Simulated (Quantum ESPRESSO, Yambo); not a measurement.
# TiO2 (Rutile): the gap under hydrostatic strain, part 2 of 2

Does PBE give the same change of gap under hydrostatic strain as G0W0? The case is TiO2 (Rutile).

Quantum ESPRESSO 7.5 and Yambo 5.3.0; PBE and many-body steps on it, plane waves. Known limits of the many-body steps: not at the basis limit; coarse k mesh.

So far. Step 6 (G0W0, strain -1 %): The gap on the mesh goes from 1.99 eV to 3.47 eV, a correction of +1.48 eV.

**7. G0W0, strain +1 %**

Level of this step: G0W0 on PBE, plane waves, norm-conserving pseudopotentials (Yambo).

The cell differs from the one that the last finished run ended in (a 4.546 → 4.638 Å, b 4.546 → 4.638 Å, c 2.928 → 2.987 Å).

File gw3.in:

```
HF_and_locXC
gw0
dyson
ppa
em1d
rim_cut
RandQpts= 1000000
RandGvec= 1 RL
EXXRLvcs= 76 Ry
VXCRLvcs= 304 Ry
Chimod= "HARTREE"
% BndsRnXp
 1 | 165 |
%
NGsBlkXp= 327 RL
% LongDrXp
 1 | 1 | 1 |
%
% GbndRnge
 1 | 165 |
%
DysSolver= "n"
ExtendOut
PPAPntXp= 27.21138 eV
% QPkrange
 1 | 1 | 23 | 26 |
%
```

The run is started by

```console
> OMP_NUM_THREADS=2 mpirun -n 2 yambo -F gw3.in -J gw3 -C gw3 > gw3.log
```

The program printed:

```text
 Yambo, version 5.3.0

 [02] CORE Variables Setup
 =========================

  [... cell, symmetries and grids as in the set-up ...]

  [02.05] Energies & Occupations
  ==============================

  [X] === General ===
  [X] Electronic Temperature                        :  0.000000  0.000000 [eV K]
  [X] Bosonic    Temperature                        :  0.000000  0.000000 [eV K]
  [X] Finite Temperature mode                       : no
  [X] El. density                                   :  0.74701E+24 [cm-3]
[...]
Sx RL components                                 :   4895

   QP @ state[ 1 ] K range                          :  1  1
   QP @ state[ 1 ] b range                          :  23  26
   GF energies kind                                 : Perdew, Burke & Ernzerhof(X)+Perdew, Burke & Ernzerhof(C)
   GF WF`s kind                                     : Perdew, Burke & Ernzerhof(X)+Perdew, Burke & Ernzerhof(C)
   Xs energies kind                                 : Perdew, Burke & Ernzerhof(X)+Perdew, Burke & Ernzerhof(C)
   Xs WF`s kind                                     : Perdew, Burke & Ernzerhof(X)+Perdew, Burke & Ernzerhof(C)

 [11] Game Over & Game summary
```

Numbers from this step:

```yaml
g0w0_gap_on_the_points_computed: 3.237 eV
starting_gap_on_the_mesh: 1.842 eV
k_of_the_valence_top: 0, 0, 0
k_of_the_conduction_bottom: 0, 0, 0
least_direct_g0w0_gap_on_the_computed_points: 3.237 eV
```

The gap on the mesh goes from 1.84 eV to 3.24 eV, a correction of +1.40 eV.

Again on this cell's own states.

**8. G0W0, strain -2 %**

The cell differs from the one that the last finished run ended in (a 4.638 → 4.500 Å, b 4.638 → 4.500 Å, c 2.987 → 2.898 Å).

File gw4.in:

```
HF_and_locXC
gw0
dyson
ppa
em1d
rim_cut
RandQpts= 1000000
RandGvec= 1 RL
EXXRLvcs= 76 Ry
VXCRLvcs= 304 Ry
Chimod= "HARTREE"
% BndsRnXp
 1 | 165 |
%
NGsBlkXp= 327 RL
% LongDrXp
 1 | 1 | 1 |
%
% GbndRnge
 1 | 165 |
%
DysSolver= "n"
ExtendOut
PPAPntXp= 27.21138 eV
% QPkrange
 1 | 1 | 23 | 26 |
%
```

The run is started by

```console
> OMP_NUM_THREADS=2 mpirun -n 2 yambo -F gw4.in -J gw4 -C gw4 > gw4.log
```

The program printed:

```text
 Yambo, version 5.3.0

 [02] CORE Variables Setup
 =========================

  [... cell, symmetries and grids as in the set-up ...]

  [02.05] Energies & Occupations
  ==============================

  [X] === General ===
  [X] Electronic Temperature                        :  0.000000  0.000000 [eV K]
  [X] Bosonic    Temperature                        :  0.000000  0.000000 [eV K]
  [X] Finite Temperature mode                       : no
  [X] El. density                                   :  0.81773E+24 [cm-3]
[...]
Sx RL components                                 :   4459

   QP @ state[ 1 ] K range                          :  1  1
   QP @ state[ 1 ] b range                          :  23  26
   GF energies kind                                 : Perdew, Burke & Ernzerhof(X)+Perdew, Burke & Ernzerhof(C)
   GF WF`s kind                                     : Perdew, Burke & Ernzerhof(X)+Perdew, Burke & Ernzerhof(C)
   Xs energies kind                                 : Perdew, Burke & Ernzerhof(X)+Perdew, Burke & Ernzerhof(C)
   Xs WF`s kind                                     : Perdew, Burke & Ernzerhof(X)+Perdew, Burke & Ernzerhof(C)

 [11] Game Over & Game summary
```

Numbers from this step:

- G0W0 gap on the points computed: 3.589 eV
- starting gap on the mesh: 2.070 eV
- k of the valence top: 0, 0, 0
- k of the conduction bottom: 0, 0, 0
- least direct G0W0 gap on the computed points: 3.589 eV

The gap on the mesh goes from 2.07 eV to 3.59 eV, a correction of +1.52 eV.

Again on this cell's own states.

**9. G0W0, strain +2 %**

The cell differs from the one that the last finished run ended in (a 4.500 → 4.684 Å, b 4.500 → 4.684 Å, c 2.898 → 3.017 Å).

File gw5.in:

```
HF_and_locXC
gw0
dyson
ppa
em1d
rim_cut
RandQpts= 1000000
RandGvec= 1 RL
EXXRLvcs= 76 Ry
VXCRLvcs= 304 Ry
Chimod= "HARTREE"
% BndsRnXp
 1 | 165 |
%
NGsBlkXp= 327 RL
% LongDrXp
 1 | 1 | 1 |
%
% GbndRnge
 1 | 165 |
%
DysSolver= "n"
ExtendOut
PPAPntXp= 27.21138 eV
% QPkrange
 1 | 1 | 23 | 26 |
%
```

The run is started by

```console
> OMP_NUM_THREADS=2 mpirun -n 2 yambo -F gw5.in -J gw5 -C gw5 > gw5.log
```

The program printed:

```text
 Yambo, version 5.3.0

 [02] CORE Variables Setup
 =========================

  [... cell, symmetries and grids as in the set-up ...]

  [02.05] Energies & Occupations
  ==============================

  [X] === General ===
  [X] Electronic Temperature                        :  0.000000  0.000000 [eV K]
  [X] Bosonic    Temperature                        :  0.000000  0.000000 [eV K]
  [X] Finite Temperature mode                       : no
  [X] El. density                                   :  0.72525E+24 [cm-3]
[...]
Sx RL components                                 :   5007

   QP @ state[ 1 ] K range                          :  1  1
   QP @ state[ 1 ] b range                          :  23  26
   GF energies kind                                 : Perdew, Burke & Ernzerhof(X)+Perdew, Burke & Ernzerhof(C)
   GF WF`s kind                                     : Perdew, Burke & Ernzerhof(X)+Perdew, Burke & Ernzerhof(C)
   Xs energies kind                                 : Perdew, Burke & Ernzerhof(X)+Perdew, Burke & Ernzerhof(C)
   Xs WF`s kind                                     : Perdew, Burke & Ernzerhof(X)+Perdew, Burke & Ernzerhof(C)

 [11] Game Over & Game summary
```

This step gave:

* G0W0 gap on the points computed: 3.120 eV
* starting gap on the mesh: 1.767 eV
* k of the valence top: 0, 0, 0
* k of the conduction bottom: 0, 0, 0
* least direct G0W0 gap on the computed points: 3.120 eV

The gap on the mesh goes from 1.77 eV to 3.12 eV, a correction of +1.35 eV.

Again on this cell's own states.

**10. The series**

One mesh (4×4×4), Godby-Needs plasmon pole, 165 bands in every cell; hydrostatic strain per length. Fractional positions are the same in all cells, though this structure has free coordinates, so these are clamped-ion slopes.

```csv
strain (%),PBE gap (eV),G0W0 gap (eV),least direct G0W0 gap (eV),G0W0 edges
-2,2.070,3.589,3.589,Γ to Γ
-1,1.993,3.472,3.472,Γ to Γ
+0,1.917,3.354,3.354,Γ to Γ
+1,1.842,3.237,3.237,Γ to Γ
+2,1.767,3.120,3.120,Γ to Γ
```

**11. Summary of results**

- slope under compression: −77 (PBE) and −117 (G0W0) meV per %
- slope under tension: −75 (PBE) and −117 (G0W0) meV per %
- ions: clamped: fractional positions held
- GW settings, unstrained cell: 4×4×4 mesh, 165 bands
- known limits: not at the basis limit; coarse k mesh

In words: On the side of compression the slopes of gap against strain are −77 (PBE) and −117 (G0W0) meV per %. On the side of tension the slopes of gap against strain are −75 (PBE) and −117 (G0W0) meV per %. One line through all points gives volume deformation potentials of -2.52 eV (PBE) and -3.91 eV (G0W0). Gaps are read on the mesh, so a valley between its points is missed. Bands and cutoff are finite, so the gap is not at the basis limit. The miss can reach some tenths of an eV and take either sign; the mesh is an error of its own. In the G0W0 run levels were corrected at 1 k point alone, so a gap called «on the mesh» is the least over those, and an edge elsewhere would be missed. The 4×4×4 mesh is coarse for this cell, which bears on the long-range parts of exchange and screening.

[Paths, hosts, dates, memory and timing lines, banners, echoed tables and standing remarks are left out of the program output.]

[Logs are printed without paths, hosts, clocks, repeated set-up lines and the standing remarks that a program may print on its own settings, such as how far it seeks lower states.]

[Runs of the session that timed out or met a known fault of the program may be left out.]

[Hosts, paths, dates, database ids (printed as entryN), source tags and the programs' standing remarks are cut or masked in the printed files.]
